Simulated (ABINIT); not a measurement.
**BP (P6_3mc): G0W0 with ABINIT, start to end**

Wanted: ground state, empty states, screening and self-energy for BP (P6_3mc).

Method: LDA and many-body steps on it, plane waves, in ABINIT 10.8.3.

Most raw output is cut from this account.

## 1. Set-up

The structure is hexagonal, space group P6_3mc (No. 186). The conventional cell has a = 3.188 Å, b = 3.188 Å, c = 5.290 Å, α = 90.00°, β = 90.00°, γ = 120.00°. Nearest to B lie 4 P at 1.96 to 1.98 Å. P has 4 B at 1.96 to 1.98 Å nearest. Farther neighbours are not listed.

The cell and positions are those that the Materials Project relaxed with its own functionals (PBE, PBE+U or r2SCAN), kept fixed. This is not the form that BP usually takes at ambient conditions.

## 2. Ground state

This step: ABINIT 10.8.3; DFT, LDA, plane waves, norm-conserving pseudopotentials.

The ground-state density comes first.

File run.abi:

```
acell 3*1.0 Angstrom
rprim 
  3.188315636131 0.000000000018 0.000000000000
  -1.594157818081 2.761162336164 0.000000000000
  0.000000000000 0.000000000000 5.290073530000
ntypat 2
znucl 5 15
natom 4
typat 1 1 2 2
xred 
  0.666666666667 0.333333333333 0.500407340000
  0.333333333333 0.666666666667 0.000407340000
  0.666666666667 0.333333333333 0.874592660000
  0.333333333333 0.666666666667 0.374592660000
pp_dirpath "pseudos"
pseudos "B.upf, P.upf"
ecut 34
ngkpt 6 6 4
nshiftk 1
shiftk 0 0 0
kptopt 1
chksymbreak 0
nband 14
occopt 1
tolvrs 1e-10
nstep 60
prtwf 0
optforces 0
optstress 0
indata_prefix "in"
outdata_prefix "out"
tmpdata_prefix "tmp"
```

Launch:

```
OMP_NUM_THREADS=1 mpirun -n 8 abinit run.abi > log
```

The job ended after 4.7 s (8 MPI ranks of Arm Neoverse V2, shared host; peak memory 0.53 GiB).

This step gave:

* total energy: -541.2021 eV
* gap: 0.9249 eV
* k of the valence top: 0, 0, 0
* k of the conduction bottom: 0.3333, 0.3333, 0
* least direct gap: 2.730 eV

The gap is indirect, with the least direct gap 1.80 eV higher.

## 3. Bands along the symmetry lines

The cheap functional maps the bands first; the places of the edges decide which points the dearer methods must see.

File run.abi:

```
acell 3*1.0 Angstrom
rprim 
  3.188315636131 0.000000000018 0.000000000000
  -1.594157818081 2.761162336164 0.000000000000
  0.000000000000 0.000000000000 5.290073530000
ntypat 2
znucl 5 15
natom 4
typat 1 1 2 2
xred 
  0.666666666667 0.333333333333 0.500407340000
  0.333333333333 0.666666666667 0.000407340000
  0.666666666667 0.333333333333 0.874592660000
  0.333333333333 0.666666666667 0.374592660000
pp_dirpath "pseudos"
pseudos "B.upf, P.upf"
ecut 34
iscf -2
irdden 1
kptopt 0
nkpt 75
kpt 
  0.00000000 0.00000000 0.00000000
  0.06250000 0.00000000 0.00000000
  0.12500000 0.00000000 0.00000000
  0.18750000 0.00000000 0.00000000
  0.25000000 0.00000000 0.00000000
  0.31250000 0.00000000 0.00000000
  0.37500000 0.00000000 0.00000000
  0.43750000 0.00000000 0.00000000
  0.50000000 0.00000000 0.00000000
  0.47916667 0.04166667 0.00000000
  0.45833333 0.08333333 0.00000000
  0.43750000 0.12500000 0.00000000
  0.41666666 0.16666666 0.00000000
  0.39583333 0.20833333 0.00000000
  0.37500000 0.25000000 0.00000000
  0.35416666 0.29166666 0.00000000
  0.33333333 0.33333333 0.00000000
  0.29166666 0.29166666 0.00000000
  0.25000000 0.25000000 0.00000000
  0.20833333 0.20833333 0.00000000
  0.16666666 0.16666666 0.00000000
  0.12500000 0.12500000 0.00000000
  0.08333333 0.08333333 0.00000000
  0.04166667 0.04166667 0.00000000
  0.00000000 0.00000000 0.00000000
  0.00000000 0.00000000 0.06250000
  0.00000000 0.00000000 0.12500000
  0.00000000 0.00000000 0.18750000
  0.00000000 0.00000000 0.25000000
  0.00000000 0.00000000 0.31250000
  0.00000000 0.00000000 0.37500000
  0.00000000 0.00000000 0.43750000
  0.00000000 0.00000000 0.50000000
  0.06250000 0.00000000 0.50000000
  0.12500000 0.00000000 0.50000000
  0.18750000 0.00000000 0.50000000
  0.25000000 0.00000000 0.50000000
  0.31250000 0.00000000 0.50000000
  0.37500000 0.00000000 0.50000000
  0.43750000 0.00000000 0.50000000
  0.50000000 0.00000000 0.50000000
  0.47916667 0.04166667 0.50000000
  0.45833333 0.08333333 0.50000000
  0.43750000 0.12500000 0.50000000
  0.41666666 0.16666666 0.50000000
  0.39583333 0.20833333 0.50000000
  0.37500000 0.25000000 0.50000000
  0.35416666 0.29166666 0.50000000
  0.33333333 0.33333333 0.50000000
  0.29166666 0.29166666 0.50000000
  0.25000000 0.25000000 0.50000000
  0.20833333 0.20833333 0.50000000
  0.16666666 0.16666666 0.50000000
  0.12500000 0.12500000 0.50000000
  0.08333333 0.08333333 0.50000000
  0.04166667 0.04166667 0.50000000
  0.00000000 0.00000000 0.50000000
  0.50000000 0.00000000 0.50000000
  0.50000000 0.00000000 0.43750000
  0.50000000 0.00000000 0.37500000
  0.50000000 0.00000000 0.31250000
  0.50000000 0.00000000 0.25000000
  0.50000000 0.00000000 0.18750000
  0.50000000 0.00000000 0.12500000
  0.50000000 0.00000000 0.06250000
  0.50000000 -0.00000000 0.00000000
  0.33333333 0.33333333 0.50000000
  0.33333333 0.33333333 0.43750000
  0.33333333 0.33333333 0.37500000
  0.33333333 0.33333333 0.31250000
  0.33333333 0.33333333 0.25000000
  0.33333333 0.33333333 0.18750000
  0.33333333 0.33333333 0.12500000
  0.33333333 0.33333333 0.06250000
  0.33333333 0.33333333 0.00000000
istwfk *1
nband 19
nbdbuf 6
tolwfr 1e-07
nstep 50
prtwf 0
prtvol 0
indata_prefix "in"
outdata_prefix "out"
tmpdata_prefix "tmp"
```

Run time: 7.6 s. Hardware: 8 MPI ranks; peak memory 0.53 GiB.

This step gave:

| Item | Value |
| --- | --- |
| gap | 0.9249 eV |
| k of the valence top | 0, 0, 0 |
| k of the conduction bottom | 0.3333, 0.3333, 0 |
| least direct gap | 2.730 eV |

The gap is 0.925 eV, as in the run before at this level.

The electronic bands at the labelled points (eV, zero at the top of the highest filled band; v1 is the highest filled band, c1 the lowest empty one):

```csv
point,v4,v3,v2,v1,c1,c2,c3,c4
Γ,-2.11,-0.44,0.00,0.00,2.73,2.73,3.17,3.21
halfway,-3.52,-3.48,-1.87,-1.25,1.88,3.98,4.36,5.23
M,-6.41,-4.34,-4.25,-2.06,1.13,3.70,4.45,4.66
halfway,-6.44,-5.60,-4.34,-3.50,1.91,3.56,6.00,6.71
K,-7.30,-5.02,-5.02,-4.81,0.92,7.27,7.27,7.59
halfway,-4.80,-3.82,-2.25,-2.10,3.06,3.73,4.53,5.26
Γ,-2.11,-0.44,0.00,0.00,2.73,2.73,3.17,3.21
halfway,-1.89,-1.89,-0.47,-0.47,3.18,3.18,3.35,3.73
A,-1.28,-1.28,-1.28,-1.28,3.67,3.67,4.13,4.13
halfway,-4.04,-4.04,-2.60,-2.60,2.58,2.58,5.24,5.24
L,-3.44,-3.44,-3.32,-3.32,2.12,2.12,2.67,2.67
halfway,-5.17,-5.17,-3.02,-3.02,2.82,2.82,4.35,4.35
H,-6.50,-6.50,-2.85,-2.85,3.13,3.13,4.78,4.78
halfway,-3.97,-3.97,-3.63,-3.63,3.77,3.77,4.96,4.96
A,-1.28,-1.28,-1.28,-1.28,3.67,3.67,4.13,4.13
jump to L,-3.44,-3.44,-3.32,-3.32,2.12,2.12,2.67,2.67
halfway,-5.13,-4.11,-3.36,-2.56,1.40,2.55,3.57,5.18
M,-6.41,-4.34,-4.25,-2.06,1.13,3.70,4.45,4.66
jump to H,-6.50,-6.50,-2.85,-2.85,3.13,3.13,4.78,4.78
halfway,-7.26,-5.45,-3.90,-3.90,2.12,4.71,4.71,7.23
K,-7.30,-5.02,-5.02,-4.81,0.92,7.27,7.27,7.59
```

## 4. Empty states on the mesh, 3×3×2 mesh, 176 bands

The sums over transitions need many empty states on a uniform mesh; this step solves for them.

File run.abi:

```
acell 3*1.0 Angstrom
rprim 
  3.188315636131 0.000000000018 0.000000000000
  -1.594157818081 2.761162336164 0.000000000000
  0.000000000000 0.000000000000 5.290073530000
ntypat 2
znucl 5 15
natom 4
typat 1 1 2 2
xred 
  0.666666666667 0.333333333333 0.500407340000
  0.333333333333 0.666666666667 0.000407340000
  0.666666666667 0.333333333333 0.874592660000
  0.333333333333 0.666666666667 0.374592660000
pp_dirpath "pseudos"
pseudos "B.upf, P.upf"
ecut 34
ngkpt 3 3 2
nshiftk 1
shiftk 0 0 0
kptopt 1
chksymbreak 0
irdden 1
istwfk *1
nband 176
prtvol 0
optdriver 6
gwr_task "HDIAGO"
paral_kgb 0
occopt 1
indata_prefix "in"
outdata_prefix "out"
tmpdata_prefix "tmp"
```

Run time: 24 s. Hardware: 8 MPI ranks; peak memory 3.9 GiB.

Numbers from this step:

| Quantity | Value |
| --- | --- |
| gap | 0.9250 eV |
| k of the valence top | 0, 0, 0 |
| k of the conduction bottom | 0.3333, 0.3333, 0 |
| least direct gap | 2.730 eV |
| k points computed | 6 |
| lowest point of the top converged band, above the valence top | 116.4039 eV |

On this mesh the gap is 0.925 eV.

## 5. Screening, 3×3×2 mesh, 168 bands, screening to 179.6 eV

The RPA dielectric matrix is built and inverted for each q.

This step: RPA screening on LDA, plane waves, norm-conserving pseudopotentials.

run.abi, as its differences from that of step 4:

```diff
@@ -22,10 +22,11 @@
 chksymbreak 0
-irdden 1
 istwfk *1
-nband 176
-prtvol 0
-optdriver 6
-gwr_task "HDIAGO"
-paral_kgb 0
 occopt 1
+irdwfk 1
+optdriver 3
+nband 168
+ecuteps 6.6
+inclvkb 2
+awtr 1
+symchi 1
 indata_prefix "in"
```

It took 7.2 s on 8 MPI ranks; peak memory 0.91 GiB; 56 s of CPU time.

This step gave:

```yaml
eps_infinity_with_local_fields_on_this_mesh_along_the_program_s_q_direction: 12.95
the_same_without_local_fields: 14.29
plasma_frequency: 21.77 eV
plane_waves_in_the_screening_matrix: 251
```

Local fields lower ε∞ by 9 %. On a Γ-centred mesh this coarse the value itself is usually too large, while a short band sum pulls it down.

## 6. Self-energy, 3×3×2 mesh, 168 bands, screening to 179.6 eV

The self-energy is evaluated for the states that the input lists, and the levels follow from it, in one-shot runs by the linearised quasiparticle equation.

This step: G0W0 on LDA, plane waves, norm-conserving pseudopotentials.

run.abi, as its differences from that of step 5:

```diff
@@ -25,8 +25,25 @@
 irdwfk 1
-optdriver 3
+optdriver 4
 nband 168
+gwcalctyp 0
+ecutsigx 34
+symsigma 1
+nkptgw 6
+kptgw 
+  0.0000000000 0.0000000000 0.0000000000
+  0.3333333333 0.0000000000 0.0000000000
+  0.3333333333 0.3333333333 0.0000000000
+  0.0000000000 0.0000000000 0.5000000000
+  0.3333333333 0.0000000000 0.5000000000
+  0.3333333333 0.3333333333 0.5000000000
+bdgw 
+  1 14
+  1 14
+  1 14
+  1 14
+  1 14
+  1 14
 ecuteps 6.6
-inclvkb 2
-awtr 1
-symchi 1
+irdscr 1
+ppmodel 1
 indata_prefix "in"
```

Wall time 44 s (8 MPI ranks); peak memory 1.2 GiB.

Numbers from this step:

```
G0W0 gap on the mesh                         : 1.767 eV
starting gap on the mesh                     : 0.9250 eV
k of the valence top                         : 0, 0, 0
k of the conduction bottom                   : 0.3333, 0.3333, 0
Z at the valence top                         : 0.793
Z at the conduction bottom                   : 0.815
least direct G0W0 gap on the computed points : 3.603 eV
```

The gap on the mesh goes from 0.92 eV to 1.77 eV, a correction of +0.84 eV.

Limits: finite bands, cutoff and mesh; coarse k mesh. v1 is the top filled band, c1 the lowest empty one. Levels before and after the correction, in eV, zero at the valence-band top of each column:

|  | conduction bottom | valence top |
| --- | --- | --- |
| Kohn-Sham | 0.92 | 0.00 |
| G0W0 | 1.77 | 0.00 |

|  | level | energy (eV) |
| --- | --- | --- |
| Kohn-Sham | Γ v3 | -0.437 |
| Kohn-Sham | Γ v2-v1 | 0.000 |
| Kohn-Sham | Γ c1-c2 | 2.730 |
| Kohn-Sham | Γ c3 | 3.175 |
| Kohn-Sham | (0.333 0.333 0) v3-v2 | -5.023 |
| Kohn-Sham | (0.333 0.333 0) v1 | -4.813 |
| Kohn-Sham | (0.333 0.333 0) c1 | 0.925 |
| Kohn-Sham | (0.333 0.333 0) c2-c3 | 7.272 |
| G0W0 | Γ v3 | -0.339 |
| G0W0 | Γ v2-v1 | 0.000 |
| G0W0 | Γ c1-c2 | 3.603 |
| G0W0 | Γ c3 | 4.052 |
| G0W0 | (0.333 0.333 0) v3-v2 | -5.069 |
| G0W0 | (0.333 0.333 0) v1 | -4.926 |
| G0W0 | (0.333 0.333 0) c1 | 1.767 |
| G0W0 | (0.333 0.333 0) c2-c3 | 8.287 |

## 7. Where the time went

Times are wall times on 8 MPI ranks of Arm Neoverse V2, shared host, good to a factor of about two.

```csv
step,time,share,memory (GiB)
ground state,4.7 s,5 %,0.53
bands along the symmetry lines,7.6 s,9 %,0.53
empty states on the mesh,24 s,28 %,3.9
screening,7.2 s,8 %,0.91
self-energy,44 s,50 %,1.2
```

## 8. Results

| Quantity | Value |
| --- | --- |
| LDA gap | 0.92 eV, indirect |
| G0W0 gap on the mesh | 1.77 eV |
| GW settings | 3×3×2 mesh, 168 bands, screening to 179.6 eV, Godby-Needs plasmon pole |
| known limits | not at the basis limit; coarse k mesh |

In words: G0W0 moves the gap on the mesh from 0.92 eV to 1.77 eV (+0.84 eV), with Z of 0.79 and 0.81 at the edges. Local fields lower the RPA ε∞ on this mesh from 14.29 to 12.95; a Γ-centred mesh this coarse tends to raise both, most where the direct gap is narrow, while a short band sum lowers them. The dearest step here is «self-energy». Bands and cutoff are finite, so the gap is not at the basis limit. The miss can reach some tenths of an eV and take either sign; the mesh is an error of its own. The 3×3×2 mesh is coarse for this cell, which bears on the long-range parts of exchange and screening.

[Paths, hosts, dates, memory and timing lines, banners, echoed tables and standing remarks are left out of the program output.]

[Logs are printed without paths, hosts, clocks, repeated set-up lines and the standing remarks that a program may print on its own settings, such as how far it seeks lower states.]

[Runs of the session that timed out or met a known fault of the program may be left out.]

[Hosts, paths, dates, database ids (printed as entryN), source tags and the programs' standing remarks are cut or masked in the printed files.]

[G0W0 gaps are taken among the corrected bands and points alone; a level outside them can change the order at an edge.]

[Where the unnamed code stands beside ABINIT at settings called matched, ABINIT's density can come from a denser mesh and the files from another edition; pairs whose starting gaps differed by over 0.03 eV were left out, so agreement reads better than it is.]
